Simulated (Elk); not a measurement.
# AlP (F-43m): optical spectra by all-electron TDDFT kernels and BSE

Wanted: ε₂ and ε(0) of AlP (F-43m) at five levels, with cost.

Program: Elk 11.2.3 (patched build). Level of theory: PBE with a scissors shift, linear response and BSE, all-electron APW+lo. Results are calculated unless marked as measured.

### Step 1. The structure

It takes space group F-43m (No. 216, cubic). Conventional cell: a = 5.473 Å, b = 5.473 Å, c = 5.473 Å, α = 90.00°, β = 90.00°, γ = 90.00°. Al has 4 P at 2.37 Å nearest. P has 4 Al at 2.37 Å nearest. Farther neighbours are not listed.

The cell and positions are those that the Materials Project relaxed with its own functionals (PBE, PBE+U or r2SCAN), kept fixed.

### Step 2. Ground state

Input file elk.in:

```
tasks
  0

xctype
  20

rgkmax
  8.5

gmaxvr
  18.0

lmaxapw
  10

lmaxo
  8

nxlo
  2

lorbcnd
  .true.

autolinengy
  .true.

tshift
  .false.

ngridk
  6 6 6

swidth
  0.0005

maxscl
  80

sppath
  './'

avec
  -0.0000000000 5.1712047621 5.1712047621
  5.1712047621 -0.0000000000 5.1712047621
  5.1712047621 5.1712047621 -0.0000000000

atoms
  2
  'Al.in'
  1
  0.0000000000 0.0000000000 0.0000000000
  'P.in'
  1
  0.7500000000 0.7500000000 0.7500000000
```

On the command line:

```sh
$ OMP_NUM_THREADS=8 elk > log
```

Numbers of over 12 decimals in the logs are rounded to 6 here.

The log of the run:

```text
┌─────────────────────────┐
│ Elk code version 11.2.3 │
└─────────────────────────┘

All units are atomic (Hartree, Bohr, etc.)

┌─────────────────────────────────────────────────┐
│ Ground-state run starting from atomic densities │
└─────────────────────────────────────────────────┘

Lattice vectors :
  -0.000000000       5.171204762       5.171204762
   5.171204762      -0.000000000       5.171204762
   5.171204762       5.171204762      -0.000000000

Reciprocal lattice vectors :
 -0.6075165843      0.6075165843      0.6075165843
  0.6075165843     -0.6075165843      0.6075165843
  0.6075165843      0.6075165843     -0.6075165843

Unit cell volume      :    276.5700828
Brillouin zone volume :   0.8968801358

Muffin-tin inner radius fraction :   0.1000000000E-01

Nuclei treated as point charges

Species : 1 (Al)
 parameters loaded from : Al.in
 name : aluminium
 nuclear charge    :   -13.00000000
 electronic charge :    13.00000000
 atomic mass :    49184.33496
 muffin-tin radius :    2.200000000
 number of radial points in muffin-tin :    793
 inner part over the whole radius :   0.9821194981E-02
 number on inner part of muffin-tin    :    552
 approximate nuclear radius :   0.5839653600E-04
 number of mesh points to nuclear radius :    244
 atomic positions (lattice), magnetic fields (Cartesian) :
  1 :   0.00000000  0.00000000  0.00000000    0.00000000  0.00000000  0.00000000

Species : 2 (P)
 parameters loaded from : P.in
 name : phosphorus
 nuclear charge    :   -15.00000000
 electronic charge :    15.00000000
 atomic mass :    56461.71230
 muffin-tin radius :    2.200000000
 number of radial points in muffin-tin :    793
 inner part over the whole radius :   0.9987340520E-02
 number on inner part of muffin-tin    :    554
 approximate nuclear radius :   0.6081821256E-04
 number of mesh points to nuclear radius :    248
 atomic positions (lattice), magnetic fields (Cartesian) :
  1 :   0.75000000  0.75000000  0.75000000    0.00000000  0.00000000  0.00000000

Total number of atoms per unit cell :    2
Total muffin-tin volume :    89.20447620
 ratio of muffin-tin to unit cell volume :   0.3225384152

Spin treatment :
 spin-unpolarised

Number of Bravais lattice symmetries :   48
Number of crystal symmetries         :   24
Crystal has no inversion symmetry
Complex Hermitian eigensolver will be used

k-point grid :      6     6     6
k-point offset :    0.000000000       0.000000000       0.000000000
k-point set is reduced with full crystal symmetry group
Total number of k-points :       22

Muffin-tin radius times maximum |G+k| :    8.500000000
 using average radius
Maximum |G+k| for APW functions       :    3.863636364
Maximum (1/2)|G+k|²                   :    7.463842975
Maximum |G| for potential and density :    18.00000000
Constant for pseudocharge density :   10
 order of it for each species :   17  17
[...]
core electron kinetic       :      515.61920850291
 Coulomb                     :     -1130.5114415744
 Coulomb potential           :     -852.45752570335
 nuclear-nuclear             :     -102.45149742724
 electron-nuclear            :     -1205.7083726256
 Hartree                     :      177.64842847845
 Madelung                    :     -704.28267872273
 xc potential                :     -57.501755101273
 exchange                    :     -40.853628756935
 correlation                 :     -1.084338
 electron entropic           :    -0.10217637072760E-11
 total energy                :     -585.28980808512

Difference between fixed linearisation and Fermi energies (dlefe) :  -0.1641981452

Density of states at Fermi energy :   0.1999315061E-06
 (states/Hartree/unit cell)

Estimated indirect band gap :   0.8568699553E-01
 from k-point 1 to k-point 16
Estimated direct band gap   :   0.1353897187
 at k-point 1

Charges :
 core                        :    14.00000000
 valence                     :    14.00000000
 interstitial                :    3.125694377
 muffin-tins (core leakage)
  species : 1 (Al)
   atom 1                    :    11.19047651     (  0.4865446731E-03)
  species : 2 (P)
   atom 1                    :    13.68382911     (  0.3114187230E-03)
 total in muffin-tins        :    24.87430562
 total calculated charge     :    27.99926006
 total charge                :    28.00000000
 error                       :   0.7399417117E-03

[... loops left out ...]

┌──────────────────┐
│ Loop number : 14 │
└──────────────────┘

Energies :
 Fermi                       :     0.167174
 sum of occupied eigenvalues :     -319.88626269264
 electron kinetic            :      586.69173628681
 core electron kinetic       :      515.33416743916
 Coulomb                     :     -1129.7972261819
 Coulomb potential           :     -852.51359443656
 nuclear-nuclear             :     -102.45149742724
 electron-nuclear            :     -1204.1601422021
 Hartree                     :      176.81441344739
 Madelung                    :     -703.54042896365
 xc potential                :     -54.064404542892
 exchange                    :     -40.774759544601
 correlation                 :     -1.087178
 electron entropic           :    -0.10217828436703E-11
 total energy                :     -584.96742708379

Difference between fixed linearisation and Fermi energies (dlefe) :  -0.1700438264

Density of states at Fermi energy :   0.1999313541E-06
 (states/Hartree/unit cell)

Estimated indirect band gap :   0.5854268110E-01
 from k-point 1 to k-point 16
Estimated direct band gap   :   0.1191034833
 at k-point 1

Charges :
 core                        :    14.00000000
 valence                     :    14.00000000
 interstitial                :    3.244213988
 muffin-tins (core leakage)
  species : 1 (Al)
   atom 1                    :    11.26982742     (  0.4715983532E-03)
  species : 2 (P)
   atom 1                    :    13.48595859     (  0.3182051549E-03)
 total in muffin-tins        :    24.75578601
 total calculated charge     :    27.99926168
 total charge                :    28.00000000
 error                       :   0.7383167765E-03

┌──────────────────────────────┐
│ Self-consistent loop stopped │
└──────────────────────────────┘

Warning : core states of species 1 leak from the muffin-tin :   0.4715983532E-03

Warning : core states of species 2 leak from the muffin-tin :   0.3182051549E-03

Wrote STATE.OUT
```

Run time: 8 s. Hardware: 8 threads of Arm Neoverse V2, shared host; peak memory 0.18 GiB; 42 s of CPU time.

Gap 1.59 eV, least direct gap 3.24 eV on this mesh.

### Step 3. TB09 potential

The TB09 potential is fitted to give wider gaps than a GGA at the cost of a density functional; the difference of the two least direct gaps sets the scissors shift.

Edit elk.in of step 2 so:

```diff
@@ -4,3 +4,3 @@
 xctype
-  20
+  100 208 12
 
@@ -18,9 +18,3 @@
 
-nxlo
-  2
-
 lorbcnd
-  .true.
-
-autolinengy
   .true.
@@ -37,3 +31,12 @@
 maxscl
-  80
+  35
+
+mixtype
+  3
+
+epspot
+  1.e-5
+
+epsengy
+  1.0
```

On the command line:

```sh
$ OMP_NUM_THREADS=8 elk > log
```

The log of the run:

```text
┌─────────────────────────┐
│ Elk code version 11.2.3 │
└─────────────────────────┘

All units are atomic (Hartree, Bohr, etc.)

┌─────────────────────────────────────────────────┐
│ Ground-state run starting from atomic densities │
└─────────────────────────────────────────────────┘

Lattice vectors :
  -0.000000000       5.171204762       5.171204762
   5.171204762      -0.000000000       5.171204762
   5.171204762       5.171204762      -0.000000000

Reciprocal lattice vectors :
 -0.6075165843      0.6075165843      0.6075165843
[...]
species : 2 (P)
   atom 1                    :    13.53894763     (  0.2875928546E-03)
 total in muffin-tins        :    24.76674559
 total calculated charge     :    27.99941735
 total charge                :    28.00000000
 error                       :   0.5826503075E-03

Tran-Blaha '09 constant c :    1.163785076

┌──────────────────────────────┐
│ Self-consistent loop stopped │
└──────────────────────────────┘

Warning : core states of species 1 leak from the muffin-tin :   0.3820334691E-03

Warning : core states of species 2 leak from the muffin-tin :   0.2875928546E-03

Wrote STATE.OUT
[key lines of the parts left out:]
total energy                :     -542.97785167036
```

Elapsed: 24 s, on 8 threads; peak memory 0.23 GiB.

Gap 2.40 eV, least direct gap 4.32 eV on this mesh. The potential's own target was not met, but the gap had settled. The shift taken is 1.077 eV.

### Step 4. Shifted mesh for spectra

Spectra converge faster on a mesh shifted off the symmetry points, so the states are solved again there.

Edit elk.in of step 3 so:

```diff
@@ -4,3 +4,3 @@
 xctype
-  100 208 12
+  20
 
@@ -18,3 +18,9 @@
 
+nxlo
+  2
+
 lorbcnd
+  .true.
+
+autolinengy
   .true.
@@ -25,3 +31,3 @@
 ngridk
-  6 6 6
+  4 4 4
 
@@ -31,12 +37,9 @@
 maxscl
-  35
+  80
 
-mixtype
-  3
+vkloff
+  0.05 0.15 0.25
 
-epspot
-  1.e-5
-
-epsengy
-  1.0
+nempty
+  10
```

On the command line:

```sh
$ OMP_NUM_THREADS=8 elk > log
```

The log of the run:

```text
┌─────────────────────────┐
│ Elk code version 11.2.3 │
└─────────────────────────┘

All units are atomic (Hartree, Bohr, etc.)

┌─────────────────────────────────────────────────┐
│ Ground-state run starting from atomic densities │
└─────────────────────────────────────────────────┘

Lattice vectors :
  -0.000000000       5.171204762       5.171204762
   5.171204762      -0.000000000       5.171204762
   5.171204762       5.171204762      -0.000000000

Reciprocal lattice vectors :
 -0.6075165843      0.6075165843      0.6075165843
[...]
species : 1 (Al)
   atom 1                    :    11.26908034     (  0.4714728576E-03)
  species : 2 (P)
   atom 1                    :    13.49052492     (  0.3184469505E-03)
 total in muffin-tins        :    24.75960526
 total calculated charge     :    27.99925028
 total charge                :    28.00000000
 error                       :   0.7497175335E-03

┌──────────────────────────────┐
│ Self-consistent loop stopped │
└──────────────────────────────┘

Warning : core states of species 1 leak from the muffin-tin :   0.4714728576E-03

Warning : core states of species 2 leak from the muffin-tin :   0.3184469505E-03

Wrote STATE.OUT
[key lines of the parts left out:]
total energy                :     -584.96576022244
```

The job ended after 18 s (8 threads; peak memory 0.2 GiB).

Gap 1.70 eV, least direct gap 3.49 eV on this mesh.

### Step 5. Independent particles

The simplest spectrum: a sum over transitions, no local fields.

Edit elk.in of step 4 so:

```diff
@@ -1,3 +1,4 @@
 tasks
-  0
+  120
+  121
 
@@ -33,8 +34,2 @@
 
-swidth
-  0.0005
-
-maxscl
-  80
-
 vkloff
@@ -44,2 +39,20 @@
   10
+
+swidth
+  0.00551
+
+scissor
+  0.03957
+
+gmaxrf
+  2.5
+
+wplot
+  266 100 0
+  0.0 0.4894
+
+optcomp
+  1 1
+  2 2
+  3 3
```

On the command line:

```sh
$ OMP_NUM_THREADS=8 elk > log
```

The log of the run:

```text
┌─────────────────────────────────┐
│ Elk code version 11.2.3 started │
└─────────────────────────────────┘

Info(readinput): the functional depends on the density's gradient
 muffin-tin radial points multiplied by    2.00000
 (not where nrmtscf is given)

┌────────────────────┐
│ Current task : 120 │
└────────────────────┘

Info(genpmat): 1 of 64 k-points
Info(genpmat): 2 of 64 k-points
[... further progress lines ...]

Info(writepmat):
 momentum matrix elements written to file PMAT.OUT

┌────────────────────┐
│ Current task : 121 │
└────────────────────┘
Info(dielectric): 1 of 64 k-points
Info(dielectric): 3 of 64 k-points
[... further progress lines ...]

Info(dielectric):
 dielectric tensor written to EPSILON_ij.OUT
 optical conductivity written to SIGMA_ij.OUT
 for components
  i = 1, j = 1
  i = 2, j = 2
  i = 3, j = 3

┌──────────────────┐
│ Elk code stopped │
└──────────────────┘
```

It took 1.1 s on 8 threads; peak memory 0.14 GiB.

ε(0) = 8.70, tallest peak 36.5 at 5.61 eV.

### Step 6. RPA with local fields

Local fields come in through the Hartree kernel.

Edit elk.in of step 5 so:

```diff
@@ -1,4 +1,3 @@
 tasks
-  120
-  121
+  320
 
@@ -47,3 +46,3 @@
 gmaxrf
-  2.5
+  1.5
 
@@ -57,2 +56,5 @@
   3 3
+
+fxctype
+  1
```

On the command line:

```sh
$ OMP_NUM_THREADS=8 elk > log
```

The log of the run:

```text
┌─────────────────────────────────┐
│ Elk code version 11.2.3 started │
└─────────────────────────────────┘

Info(readinput): the functional depends on the density's gradient
 muffin-tin radial points multiplied by    2.00000
 (not where nrmtscf is given)

┌────────────────────┐
│ Current task : 320 │
└────────────────────┘
Info(tddftlr): 1 of 64 k-points
Info(tddftlr): 8 of 64 k-points
[... further progress lines ...]

Info(tddftlr):
 Dielectric tensor written to EPSILON_TDDFT_ij.OUT
 Inverse written to EPSINV_TDDFT_ij.OUT
 Macroscopic part written to EPSM_TDDFT_ij.OUT
 for components
  i = 1, j = 1
  i = 2, j = 2
  i = 3, j = 3

 Faraday angle parameters Δδ and Δβ written to FARADAY.OUT
 MOKE Kerr angle written to KERR_TDDFT.OUT
 Magnetic linear dichroism (MLD) spectrum written to MLD.OUT

 Note that the q-vector is zero and therefore the head of the
 tensor is a 3 × 3 matrix and the wings are 3 × ngrf matrices

┌──────────────────┐
│ Elk code stopped │
└──────────────────┘
```

Wall time 2.6 s (8 threads); peak memory 0.14 GiB.

ε(0) = 7.92, tallest peak 29.5 at 5.66 eV.

### Step 7. Bootstrap kernel

The bootstrap kernel is long-ranged and tied to the screening, and can bind an exciton.

Edit elk.in of step 6 so:

```diff
@@ -58,3 +58,3 @@
 fxctype
-  1
+  210
```

On the command line:

```sh
$ OMP_NUM_THREADS=8 elk > log
```

The log of the run:

```text
┌─────────────────────────────────┐
│ Elk code version 11.2.3 started │
└─────────────────────────────────┘

Info(readinput): the functional depends on the density's gradient
 muffin-tin radial points multiplied by    2.00000
 (not where nrmtscf is given)

┌────────────────────┐
│ Current task : 320 │
└────────────────────┘
Info(tddftlr): 1 of 64 k-points
Info(tddftlr): 7 of 64 k-points
[... further progress lines ...]
Info(tddftlr): done 10 bootstrap iterations
 head of matrix v⁻¹⸍² f_xc v⁻¹⸍² :   0.1022159662
  multiplied by -4π gives α :   -1.284483714

Info(tddftlr):
 Dielectric tensor written to EPSILON_TDDFT_ij.OUT
 Inverse written to EPSINV_TDDFT_ij.OUT
 Macroscopic part written to EPSM_TDDFT_ij.OUT
 for components
  i = 1, j = 1
  i = 2, j = 2
  i = 3, j = 3

 Faraday angle parameters Δδ and Δβ written to FARADAY.OUT
 MOKE Kerr angle written to KERR_TDDFT.OUT
 Magnetic linear dichroism (MLD) spectrum written to MLD.OUT

 Note that the q-vector is zero and therefore the head of the
 tensor is a 3 × 3 matrix and the wings are 3 × ngrf matrices

┌──────────────────┐
│ Elk code stopped │
└──────────────────┘
```

The job ended after 1.8 s (8 threads; peak memory 0.13 GiB).

ε(0) = 8.64, tallest peak 37.7 at 4.81 eV.

### Step 8. Adiabatic LDA kernel

A local kernel lacks the 1/q² term that binds excitons in a solid.

Edit elk.in of step 7 so:

```diff
@@ -58,3 +58,3 @@
 fxctype
-  210
+  3
```

On the command line:

```sh
$ OMP_NUM_THREADS=8 elk > log
```

The log of the run:

```text
┌─────────────────────────────────┐
│ Elk code version 11.2.3 started │
└─────────────────────────────────┘

Info(readinput): the functional depends on the density's gradient
 muffin-tin radial points multiplied by    2.00000
 (not where nrmtscf is given)

┌────────────────────┐
│ Current task : 320 │
└────────────────────┘
Info(tddftlr): 1 of 64 k-points
Info(tddftlr): 8 of 64 k-points
[... further progress lines ...]

Info(tddftlr):
 Dielectric tensor written to EPSILON_TDDFT_ij.OUT
 Inverse written to EPSINV_TDDFT_ij.OUT
 Macroscopic part written to EPSM_TDDFT_ij.OUT
 for components
  i = 1, j = 1
  i = 2, j = 2
  i = 3, j = 3

 Faraday angle parameters Δδ and Δβ written to FARADAY.OUT
 MOKE Kerr angle written to KERR_TDDFT.OUT
 Magnetic linear dichroism (MLD) spectrum written to MLD.OUT

 Note that the q-vector is zero and therefore the head of the
 tensor is a 3 × 3 matrix and the wings are 3 × ngrf matrices

┌──────────────────┐
│ Elk code stopped │
└──────────────────┘
```

It took 2.9 s on 8 threads; peak memory 0.14 GiB; 11 s of CPU time.

ε(0) = 8.10, tallest peak 30.9 at 5.66 eV.

### Step 9. Inverse dielectric matrix

The static inverse dielectric matrix screens the electron-hole attraction in the next steps.

Edit elk.in of step 8 so:

```diff
@@ -1,3 +1,3 @@
 tasks
-  320
+  180
 
@@ -46,3 +46,3 @@
 gmaxrf
-  1.5
+  2.5
 
@@ -56,5 +56,2 @@
   3 3
-
-fxctype
-  3
```

On the command line:

```sh
$ OMP_NUM_THREADS=8 elk > log
```

The log of the run:

```text
┌─────────────────────────────────┐
│ Elk code version 11.2.3 started │
└─────────────────────────────────┘

Info(readinput): the functional depends on the density's gradient
 muffin-tin radial points multiplied by    2.00000
 (not where nrmtscf is given)

┌────────────────────┐
│ Current task : 180 │
└────────────────────┘

Info(epsinv): 1 of 10 q-points
Info(epsinv): 2 of 10 q-points
[... further progress lines ...]

Info(writeepsinv):
 inverse RPA dielectric function, ϵ⁻¹(G,G',q,w), written to EPSINV.OUT

┌──────────────────┐
│ Elk code stopped │
└──────────────────┘
```

It took 19 s on 8 threads; peak memory 0.15 GiB; 2.3 min of CPU time.

### Step 10. BSE

Light makes an electron and a hole together. The Bethe-Salpeter equation adds their screened attraction and their exchange, in a window of bands around the gap.

Edit elk.in of step 9 so:

```diff
@@ -1,3 +1,5 @@
 tasks
-  180
+  185
+  186
+  187
 
@@ -57,2 +59,8 @@
 
+nvbse
+  3
+
+ncbse
+  3
+
 sppath
```

On the command line:

```sh
$ OMP_NUM_THREADS=8 elk > log
```

The log of the run:

```text
┌─────────────────────────────────┐
│ Elk code version 11.2.3 started │
└─────────────────────────────────┘

Info(readinput): the functional depends on the density's gradient
 muffin-tin radial points multiplied by    2.00000
 (not where nrmtscf is given)

┌────────────────────┐
│ Current task : 185 │
└────────────────────┘

Info(writehmlbse): setting up BSE Hamiltonian matrix
Info(hmlxbse): 1 of 64 k-points
Info(hmlxbse): 3 of 64 k-points
[... further progress lines ...]

Info(writehmlbse): BSE Hamiltonian matrix written to HMLBSE.OUT

┌────────────────────┐
│ Current task : 186 │
└────────────────────┘
Info(writeevbse): diagonalising the BSE Hamiltonian matrix

Info(writeevbse):
 BSE eigenvectors and eigenvalues written to EVBSE.OUT
 BSE eigenvalues written to EIGVAL_BSE.OUT

┌────────────────────┐
│ Current task : 187 │
└────────────────────┘

Info(dielectric_bse):
 dielectric tensor written to EPSILON_BSE_ij.OUT
 for components
  i = 1, j = 1
  i = 2, j = 2
  i = 3, j = 3

┌──────────────────┐
│ Elk code stopped │
└──────────────────┘
```

It took 19 s on 8 threads; peak memory 0.25 GiB; 2.5 min of CPU time.

ε(0) = 9.42, tallest peak 44.1 at 4.26 eV; lowest state 4.172 eV.

Broadening 0.15 eV; scissors 1.08 eV from TB09; shifted mesh; transition window only; mean of xx, yy and zz. Limits: finite bands, cutoff and mesh; coarse k mesh; exciton not shown settled in the k mesh. Table of ε₂, BSE by photon energy; read off at these points:

| photon energy (eV) | ε₂, BSE |
| --- | --- |
| 0.00 | 0 |
| 0.50 | 0.0569 |
| 1.00 | 0.123 |
| 1.50 | 0.210 |
| 2.00 | 0.342 |
| 2.50 | 0.575 |
| 3.00 | 1.09 |
| 3.50 | 2.70 |
| 4.00 | 16.9 |
| 4.26 | 44.1 |
| 4.50 | 35.0 |
| 5.00 | 24.2 |
| 5.50 | 11.8 |
| 6.00 | 6.36 |
| 6.50 | 8.25 |
| 7.00 | 2.70 |
| 7.50 | 2.92 |
| 8.00 | 2.75 |
| 8.50 | 2.60 |
| 9.00 | 2.39 |
| 9.50 | 1.48 |
| 10.00 | 1.29 |
| 10.50 | 0.802 |
| 11.00 | 0.579 |
| 11.50 | 0.384 |
| 12.00 | 0.211 |
| 12.50 | 0.138 |
| 13.00 | 0.0974 |

(Continued in part 2 of 2.)

[Paths, hosts, dates, memory and timing lines, banners, echoed tables and standing remarks are left out of the program output.]

[Logs are printed without paths, hosts, clocks, repeated set-up lines and the standing remarks that a program may print on its own settings, such as how far it seeks lower states.]

[Runs of the session that timed out or met a known fault of the program may be left out.]

[Hosts, paths, dates, database ids (printed as entryN), source tags and the programs' standing remarks are cut or masked in the printed files.]
